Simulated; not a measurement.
# Collinear magnetic orders of LiGdO2

A self-consistent run ends on one state, which hangs on the start. Several orders of LiGdO2 are therefore started and their energies compared.

Main program and level: unnamed code; PBEsol with U = 7.8 eV on Gd f; plane-wave spin-polarised DFT, collinear, default PAW files, self-consistent single point.

**1. Set-up**

The structure is tetragonal, space group I4_1/amd (No. 141). Conventional cell: a = 4.524 Å, b = 4.524 Å, c = 10.625 Å, α = 90.00°, β = 90.00°, γ = 90.00°. Li has 4 O at 2.28 Å nearest. Nearest to Gd lie 6 O at 2.28 to 2.37 Å. O has 3 Gd at 2.28 to 2.37 Å and 2 Li at 2.28 Å nearest. Farther neighbours and most contacts between anions are not listed.

**2. Run 1 (ferro ++)**

A self-consistent run from these starting moments shows which magnetic state they lead to.

All moments start parallel, the simplest order.

File input.yaml:

```yaml
crystal:
  lattice:
    - [-2.261999, 2.261999, 5.312363]
    - [2.261999, -2.261999, 5.312363]
    - [2.261999, 2.261999, -5.312363]
  atoms:
    - { symbol: Li, position: [0.5, 0.5, 0.0] }
    - { symbol: Li, position: [0.25, 0.75, 0.5] }
    - { symbol: Gd, position: [0.0, 0.0, 0.0], spin: 7.0 }
    - { symbol: Gd, position: [0.75, 0.25, 0.5], spin: 7.0 }
    - { symbol: O, position: [0.777347, 0.777347, 0.0] }
    - { symbol: O, position: [0.222653, 0.222653, 0.0] }
    - { symbol: O, position: [0.972653, 0.472653, 0.5] }
    - { symbol: O, position: [0.527347, 0.027347, 0.5] }
magnetization:
  spin_polarized: true
kpoints:
  mp_grid: { grid: [8, 8, 8] }
hamiltonian:
  xc: pbesol
  hubbard:
    sites: [{ species: Gd, l: f, u_eff: 7.8 }]
    projectors: ortho-atomic
scf:
  occupations: { method: fermi_dirac, width: 0.02 }
  lower_state_search: "off"
checkpoint:
  write: ground.run
  compress: false
  write_wavefunctions: false
  write_every: 100000
```

The run is started by

```console
$ dft run input.yaml --threads 4 --pin off --max-ram 8192MiB --backend cpu --events-out ev --progress --plain --runs-dir out
```

Numbers of over 12 decimals in the logs are rounded to 6 here.

Log:

```text
Engine: dft, aarch64-unknown-linux-gnu
Pseudopotentials: kind: paw
Pseudopotential: Li, paw, valence charge 3, recommended cutoff 420 eV (normal), Li.paw
Pseudopotential: Gd, paw, valence charge 18, recommended cutoff 420 eV (normal), Gd.paw
Pseudopotential: O, paw, valence charge 6, recommended cutoff 420 eV (normal), O.paw
Functional definition: PBEsol
  exchange = pbesol_x
  correlation = pbesol_c
Crystal: 8 atoms, lattice volume = 108.726 Å³
Basis set: ecut = 420 eV, 2121 PW (Γ)
Bands: 48, of which v1, the nominal top of the filled ones, is band 33 counted from 1 (32 counted from 0)
Symmetry: 16 space group operations
Space group: I41/amd (ITA 141), of the structure as read, at distance tolerance 4.8e-5 Å
Magnetic group: BNS 141.551 (UNI 1211), of the structure as read, at distance tolerance 4.8e-5 Å
k-points: 59 of 512
Non-local potential: Li, projectors of the file, l = 0: 3, l = 1: 2, l = 2: 1
Non-local potential: Gd, projectors of the file, l = 0: 3, l = 1: 2, l = 2: 2, l = 3: 3
Non-local potential: O, projectors of the file, l = 0: 2, l = 1: 2, l = 2: 1
PAW form: soft (Blöchl's): semilocal exchange-correlation on the pseudo side does not see the compensation charge
PAW frozen core: Gd, regenerated for the run's functional, and the local potential with it (the file was generated under x = pbe(κ = 0.804, μ = 0.219515), c = pbe(β = 0.066725))
PAW frozen core: O, regenerated for the run's functional, and the local potential with it (the file was generated under x = pbe(κ = 0.804, μ = 0.219515), c = pbe(β = 0.066725))
PAW one-centre angular grid: Li, 110 points (default); XC on 64 Gauss nodes
PAW one-centre angular grid: Gd, 590 points (default); XC on 64 Gauss nodes
PAW one-centre angular grid: O, 110 points (default); XC on 64 Gauss nodes
Initial density: superposition of atomic densities (chi_scale 0.1, normalization cell, long waves kept (reshape's long-wave potential 0.00 eV rms))
Starting moments: Σ|m| = 14 μB on 2 of 8 sites
Initial wavefunctions: pseudopotential atomic-orbital guess
Functional: x = pbesol(κ = 0.804, μ = 0.123457), c = pbesol(β = 0.046)
SCF iter   1: F=—  HF=-21111.795692 eV  |F-HF|=—  |Δ(HF+E_count)|=         —  Δρ=2.16e-1 (↑2.16e-1 ↓2.09e-1)  dr2=6.42e0  dr2_m=4.37e1  M=14.000 μB ∫|m|=14.740 μB  β_m=1.00  ethr=3.10e-3  ⟨swp⟩=6.5  Hψ=20687  notcnv=0
preconditioner: auto → Resta (q_TF=auto, 2.510 Å⁻¹)  ε∞=5.1  [insulator: Δε(μ)=2.482 eV  Ē_g=13.359 eV  σ=0.020 eV  W_gap=1.00  n_scr=32 (ndim 8)  ℏωp=27.1 eV  f_vac=0.000  D(μ)=0.00/eV (n_scr^D=0)  ε∞_Penn≈5.1]
spin=Collinear: Resta preconditioning applied to the charge; magnetization (m = ρ↑ − ρ↓) channel mixes plain (no charge-response kernel on spin).
SCF iter   2: F=—  HF=-21103.851596 eV  |F-HF|=—  |Δ(HF+E_count)|=    7.94e0  Δρ=2.90e-2 (↑2.90e-2 ↓2.66e-2)  dr2=1.84e0  dr2_m=4.05e-1  M=14.000 μB ∫|m|=14.419 μB  β_m=1.00  ethr=3.10e-3  ⟨swp⟩=3.0  Hψ=14165  notcnv=0  defer=550
SCF iter   3: F=—  HF=-21110.240590 eV  |F-HF|=—  |Δ(HF+E_count)|=    6.39e0  Δρ=1.33e-2 (↑1.33e-2 ↓8.81e-3)  dr2=7.72e-1  dr2_m=1.33e-2  M=14.000 μB ∫|m|=14.315 μB  β_m=1.00  ethr=2.79e-3  ⟨swp⟩=3.6  Hψ=12537  notcnv=0  defer=501
SCF iter   4: F=—  HF=-21114.033942 eV  |F-HF|=—  |Δ(HF+E_count)|=    3.79e0  Δρ=5.48e-3 (↑5.48e-3 ↓3.36e-3)  dr2=5.99e-2  dr2_m=2.54e-3  M=14.000 μB ∫|m|=14.301 μB  β_m=0.30  ethr=1.17e-3  ⟨swp⟩=4.5  Hψ=16258  notcnv=0  defer=370
SCF iter   5: F=—  HF=-21115.663697 eV  |F-HF|=—  |Δ(HF+E_count)|=    1.63e0  Δρ=4.14e-3 (↑4.14e-3 ↓2.35e-3)  dr2=2.41e-2  dr2_m=3.27e-3  M=14.000 μB ∫|m|=14.293 μB  β_m=0.30  ethr=9.08e-5  ⟨swp⟩=3.0  Hψ=12088  notcnv=0  defer=386
SCF iter   6: F=—  HF=-21116.466544 eV  |F-HF|=—  |Δ(HF+E_count)|=   8.03e-1  Δρ=1.80e-3 (↑1.80e-3 ↓1.74e-3)  dr2=2.10e-3  dr2_m=2.55e-3  M=14.000 μB ∫|m|=14.289 μB  β_m=1.00  ethr=3.66e-5  ⟨swp⟩=4.0  Hψ=12498  notcnv=0  defer=386
SCF iter   7: F=—  HF=-21116.872629 eV  |F-HF|=—  |Δ(HF+E_count)|=   4.06e-1  Δρ=7.99e-4 (↑4.48e-4 ↓7.99e-4)  dr2=5.27e-4  dr2_m=1.91e-4  M=14.000 μB ∫|m|=14.288 μB  β_m=0.30  ethr=3.18e-6  ⟨swp⟩=2.8  Hψ=11367  notcnv=0  defer=386
SCF iter   8: F=—  HF=-21117.061059 eV  |F-HF|=—  |Δ(HF+E_count)|=   1.88e-1  Δρ=8.12e-4 (↑4.53e-4 ↓8.12e-4)  dr2=2.98e-4  dr2_m=2.85e-4  M=14.000 μB ∫|m|=14.285 μB  β_m=0.30  ethr=7.99e-7  ⟨swp⟩=2.8  Hψ=11161  notcnv=0  defer=385
SCF iter   9: F=—  HF=-21117.153544 eV  |F-HF|=—  |Δ(HF+E_count)|=   9.25e-2  Δρ=7.17e-4 (↑5.07e-4 ↓7.17e-4)  dr2=6.69e-5  dr2_m=3.61e-4  M=14.000 μB ∫|m|=14.283 μB  β_m=0.30  ethr=4.52e-7  ⟨swp⟩=2.8  Hψ=10984  notcnv=0  defer=387
Mixer restart at iter 9: flushing history
spin-set hold released at iteration 9 (settled: charge residual and site-moment steps within their bounds): the magnetisation degrees of freedom join the quasi-Newton model from the next iteration; the mixer history was flushed
SCF iter  10: F=—  HF=-21117.199591 eV  |F-HF|=—  |Δ(HF+E_count)|=   4.60e-2  Δρ=6.58e-4 (↑5.07e-4 ↓6.58e-4)  dr2=3.17e-5  dr2_m=3.32e-4  M=14.000 μB ∫|m|=14.281 μB  β_m=0.65  ethr=1.01e-7  ⟨swp⟩=2.4  Hψ=10421  notcnv=0  defer=391
SCF iter  11: F=—  HF=-21117.245678 eV  |F-HF|=—  |Δ(HF+E_count)|=   4.61e-2  Δρ=3.37e-4 (↑3.37e-4 ↓1.72e-4)  dr2=2.65e-5  dr2_m=6.28e-5  M=14.000 μB ∫|m|=14.279 μB  β_m=0.77  ethr=4.81e-8  ⟨swp⟩=3.9  Hψ=15278  notcnv=0  defer=390
SCF iter  12: F=—  HF=-21117.245694 eV  |F-HF|=—  |Δ(HF+E_count)|=   1.61e-5  Δρ=5.95e-5 (↑5.05e-5 ↓5.95e-5)  dr2=5.01e-7  dr2_m=2.83e-6  M=14.000 μB ∫|m|=14.279 μB  β_m=0.86  ethr=4.02e-8  ⟨swp⟩=2.0  Hψ=10160  notcnv=0  defer=392
SCF iter  13: F=—  HF=-21117.245697 eV  |F-HF|=—  |Δ(HF+E_count)|=   2.76e-6  Δρ=5.54e-5 (↑5.54e-5 ↓1.18e-5)  dr2=3.13e-6  dr2_m=6.48e-7  M=14.000 μB ∫|m|=14.279 μB  β_m=0.70  ethr=7.59e-10  ⟨swp⟩=2.7  Hψ=11043  notcnv=0  defer=392
SCF iter  14: F=—  HF=-21117.245694 eV  |F-HF|=—  |Δ(HF+E_count)|=   3.25e-6  Δρ=1.61e-5 (↑1.61e-5 ↓6.07e-6)  dr2=3.27e-7  dr2_m=5.26e-8  M=14.000 μB ∫|m|=14.279 μB  β_m=0.76  ethr=7.59e-10  ⟨swp⟩=2.0  Hψ=8994  notcnv=0  defer=392
iter 15 met the thresholds in force, and the SCF goes on: an eigenvalue changes by 0.86 meV, over its tolerance of 0.50 meV (output.eigenvalues, Limitations)
SCF iter  15: F=-21117.245694 eV  HF=-21117.245694 eV  |F-HF|=3.83e-8  |Δ(HF+E_count)|=   3.01e-7  Δρ=2.98e-6 (↑2.98e-6 ↓2.04e-6)  dr2=1.94e-8  dr2_m=2.06e-9  M=14.000 μB ∫|m|=14.279 μB  β_m=0.70  ethr=1.52e-10  ⟨swp⟩=3.0  Hψ=12509  notcnv=0
SCF iter  16: F=-21117.245694 eV  HF=-21117.245694 eV  |F-HF|=3.06e-10  |Δ(HF+E_count)|=   1.13e-8  Δρ=7.84e-7 (↑5.26e-7 ↓7.84e-7)  dr2=1.10e-9  dr2_m=2.20e-10  M=14.000 μB ∫|m|=14.279 μB  ethr=2.94e-11  ⟨swp⟩=1.0  Hψ=15076  notcnv=0
SCF 1 converged in 16 iterations: F = -21117.245694 eV  dr2 = 1.10e-9
  greatest PAW one-centre occupation: 0.999 electrons in one spin orbital (limit 2), on the Li atom at site 1 (counted from 0), in its partial waves of l = 0
SCF converged after 16 iterations
an eigenvalue changed by more than its tolerance at an iteration that met the thresholds in force, so the SCF went on 1 time: the last check found none over its tolerance
Magnetization: 14.0000 μB (40.0000 up, 26.0000 down)
Absolute magnetization: 14.2790 μB (∫|ρ↑−ρ↓|, with the PAW one-centre terms)
Spin contamination: 0.0158 ħ² per cell (⟨S²⟩ above its minimum at these occupations)
Per-site moments (μB) at R_I (Å): [(0.000665972, 0.940741), (0.000665972, 0.940741), (6.847271, 0.940741), (6.847271, 0.940741), (-0.031872, 0.940741), (-0.031872, 0.940741), (-0.031872, 0.940741), (-0.031872, 0.940741)]
Free energy (F): -21117.245694 eV
Harris-Foulkes:  -21117.245694 eV  (|F-HF|=3.06e-10)
Internal energy: -21117.245694 eV  (E = F + TS)
E sigma→0 (E₀):  -21117.245694 eV
Fermi energy:    9.723064 eV
--- Per-component energies (eV) ---
  E_band       = -288.452491
  E_kinetic    = 1556.521998
  E_local      = -6208.727916  (includes V_loc(G=0)·N_el)
  E_nonlocal   = 701.749052
  E_hartree    = 2501.663218
  E_xc         = -782.498816
  E_vxc        = -914.745642  (∫ρ·V_xc dr)
  E_hubbard    = 0.500476  (on-site DFT+U / exact-exchange correction)
  E_vhub       = -53.994206  (the Hubbard potential's part of the band-sum identity)
  E_paw        = -13337.856945  (= ΣΔE_a)
  E_vpaw       = -372.593126  (= ΣTr[D̂ρ^β])
  E_aug_tail   = 0.009790  (compensation charges beyond the density's cutoff)
  E_ewald      = -5550.070043
  E_core_change = 1.463493  (= ΣΔE_core)
  E_smearing   = -0.000000  (= −TS)
  E_closure    = -0.000000  (closes the sum)
  Σ components = -21117.245694   (vs F -21117.245694, Δ=0.00e0)
Occupation matrices written to <dir>
```

Run time: 19 s. Hardware: 4 threads of Arm Neoverse V1, shared host; peak memory 0.87 GiB.

In the SCF lines HF is the Harris–Foulkes energy and dr2 the Hartree energy of the density residual, in eV; the loop may stop once dr2 is under the threshold and the program's other checks hold. Hψ counts applications of the Hamiltonian.

Site moment by atom:

| atom | site moment (μB) |
| --- | --- |
| Li1 | 0.00 |
| Li2 | 0.00 |
| Gd3 | 6.85 |
| Gd4 | 6.85 |
| O5 | -0.03 |
| O6 | -0.03 |
| O7 | -0.03 |
| O8 | -0.03 |

The run ends ferromagnetic, with moments up to 6.85 μB.

**3. Run 2 (antiferro +−)**

Now an order with opposed moments, at the same cutoff and smearing.

input.yaml: that of step 2 with these lines changed.

```diff
@@ -9,3 +9,3 @@
     - { symbol: Gd, position: [0.0, 0.0, 0.0], spin: 7.0 }
-    - { symbol: Gd, position: [0.75, 0.25, 0.5], spin: 7.0 }
+    - { symbol: Gd, position: [0.75, 0.25, 0.5], spin: -7.0 }
     - { symbol: O, position: [0.777347, 0.777347, 0.0] }
@@ -31 +31,6 @@
   write_every: 100000
+output:
+  write_density: true
+  write_potential: true
+  elf: true
+  volumetric_format: npy
```

Log:

```text
[...]
Crystal: 8 atoms, lattice volume = 108.726 Å³
Basis set: ecut = 420 eV, 2121 PW (Γ)
Bands: 48, of which v1, the nominal top of the filled ones, is band 33 counted from 1 (32 counted from 0)
Symmetry: 8 space group operations
[...]
k-points: 59 of 512 (time reversal used)
[...]
Starting moments: Σ|m| = 14 μB on 2 of 8 sites
Starting magnetic order: antiferromagnet; an inversion exchanges its spin sublattices: spin-degenerate at every k-point
[...]
SCF iter   1: F=—  HF=-21112.079934 eV  |F-HF|=—  |Δ(HF+E_count)|=         —  Δρ=2.13e-1 (↑2.13e-1 ↓2.13e-1)  dr2=6.50e0  dr2_m=4.37e1  M=0.000 μB ∫|m|=14.498 μB  β_m=1.00  ethr=3.10e-3  ⟨swp⟩=5.9  Hψ=20459  notcnv=0
[...]
SCF iter  16: F=-21117.247578 eV  HF=-21117.247578 eV  |F-HF|=7.28e-11  |Δ(HF+E_count)|=  2.66e-10  Δρ=6.69e-7 (↑6.69e-7 ↓6.67e-7)  dr2=8.88e-10  dr2_m=2.29e-10  M=0.000 μB ∫|m|=14.182 μB  ethr=4.93e-11  ⟨swp⟩=1.1  Hψ=14355  notcnv=0
SCF 1 converged in 16 iterations: F = -21117.247578 eV  dr2 = 8.88e-10
[...]
SCF converged after 16 iterations
[...]
Magnetization: 0.0000 μB (33.0000 up, 33.0000 down)
Absolute magnetization: 14.1830 μB (∫|ρ↑−ρ↓|, with the PAW one-centre terms)
[...]
Per-site moments (μB) at R_I (Å): [(0.000370814, 0.940741), (-0.000370853, 0.940741), (6.846034, 0.940741), (-6.846034, 0.940741), (0.013262, 0.940741), (0.013262, 0.940741), (-0.013261, 0.940741), (-0.013261, 0.940741)]
Free energy (F): -21117.247578 eV
[...]
Internal energy: -21117.247578 eV  (E = F + TS)
E sigma→0 (E₀):  -21117.247578 eV
Fermi energy:    9.692231 eV
[...]
--- Band table (eV; the first three rows and the last of 118) ---
  k-point 0 ↑: bands = [... 29 lower, 7.1914, 7.4009, 7.7883, 7.7883, 11.4963, 12.1543, 13.4645, 13.4645, ... 11 higher]
  k-point 1 ↑: bands = [... 29 lower, 7.0244, 7.4002, 7.4022, 7.5439, 11.8956, 12.5775, 13.3711, 13.5302, ... 11 higher]
  k-point 2 ↑: bands = [... 29 lower, 6.7562, 6.9306, 7.0220, 7.3792, 12.7746, 13.3359, 13.4296, 13.8996, ... 11 higher]
  k-point 58 ↓: bands = [... 29 lower, 7.0516, 7.1013, 7.8276, 7.8276, 12.4755, 12.4755, 12.6890, 13.2221, ... 11 higher]
Occupation matrices written to <dir>
```

Wall time 32 s (4 threads); peak memory 0.86 GiB.

Site moment by atom:

| atom | site moment (μB) |
| --- | --- |
| Li1 | 0.00 |
| Li2 | 0.00 |
| Gd3 | 6.85 |
| Gd4 | -6.85 |
| O5 | 0.01 |
| O6 | 0.01 |
| O7 | -0.01 |
| O8 | -0.01 |

The run ends antiferromagnetic, with moments up to 6.85 μB, 0.236 meV an atom below the first run in free energy.

Spin density in the ac plane of the conventional cell at fractional y = 0.000, with atoms of Li and Gd and O within 0.2 Å of it.

Ten even steps from '_' (-12 e/Å³) to '@' (12 e/Å³), each cell a mean:
```
%%**++++++==========++++++##
++++++++++====++====++++++++
++++++++============++++++++
==++++==================++++
==++++========--========++++
++++++====--..__::======++++
++++========::..--======++++
============================
============================
==============++============
============++++++==========
============================
============================
==========++++++++++========
============++++++==========
============================
============================
++++++==================++++
++++++==================++++
====++++==============++====
++++++++++++====++++++++++++
++++++++++++++++++++++++++++
**++++++++++++++++++++++++++
@@##++++++==========++++**%%
```
Columns run along a (4.5 Å), rows up along c (10.6 Å), edges of the conventional cell, whose origin can differ from the input's. Atoms in or near the plane, at fractional coordinates: Li at (0.00, 0.50), Li at (0.50, 0.25), Gd at (0.00, 0.00), Gd at (0.50, 0.75), O at (0.00, 0.78), O at (0.00, 0.22), O at (0.50, 0.97), O at (0.50, 0.53).

Valence density in the ac plane of the conventional cell at fractional y = 0.000, with atoms of Li and Gd and O within 0.2 Å of it. It is the smooth field of the valence electrons, not physical close to the nuclei.

Ten even steps from '0' (0 e/Å³) to '9' (12 e/Å³), each cell a mean:
```
85100145300037
21000022100002
00000000000000
10000000000000
42000134200013
53001489620014
10000378510001
00000022100000
00000000000000
00000001000000
00000134200000
51000145300003
30000011000002
00000000000000
00000000000000
00000000000000
00000000000000
31000035100002
53000023000014
21000000000002
00000000000000
00000000000000
42000000000013
96200123100148
```
Columns run along a (4.5 Å), rows up along c (10.6 Å), edges of the conventional cell, whose origin can differ from the input's. Atoms in or near the plane, at fractional coordinates: Li at (0.00, 0.50), Li at (0.50, 0.25), Gd at (0.00, 0.00), Gd at (0.50, 0.75), O at (0.00, 0.78), O at (0.00, 0.22), O at (0.50, 0.97), O at (0.50, 0.53).

ELF in the ac plane of the conventional cell at fractional y = 0.000, with atoms of Li and Gd and O within 0.2 Å of it. It is the smooth field of the valence electrons, not physical close to the nuclei.

Ten even steps from '0' (0.16 × 1e-1) to '9' (9.88 × 1e-1), each cell a mean:
```
67724854772487
76314777762156
22101344431012
66410234310356
67723677751486
47625853772486
77515876872278
65202567641136
21000122210012
00024566653100
41036765775103
96037864775029
95026777764018
10003566542001
00000122110000
33200000000123
76530034101467
78750299602677
47761179503785
77751011003677
44310000001234
43100133200123
77511577630377
37723777851585
```
Columns run along a (4.5 Å), rows up along c (10.6 Å), edges of the conventional cell, whose origin can differ from the input's. Atoms in or near the plane, at fractional coordinates: Li at (0.00, 0.50), Li at (0.50, 0.25), Gd at (0.00, 0.00), Gd at (0.50, 0.75), O at (0.00, 0.78), O at (0.00, 0.22), O at (0.50, 0.97), O at (0.50, 0.53).

[end of part 1 of 2]

[Logs and program files are shortened in this print: banners, set-up blocks, solver, clock and traceback lines can be left out without a mark of their own.]

[Logs are printed without paths, hosts, clocks, repeated set-up lines and the standing remarks that a program may print on its own settings, such as how far it seeks lower states.]

[Hosts, paths, dates, database ids (printed as entryN), source tags and the programs' standing remarks are cut or masked in the printed files.]

[Where a cell is said to come from a database of computed structures, the database is the Materials Project.]
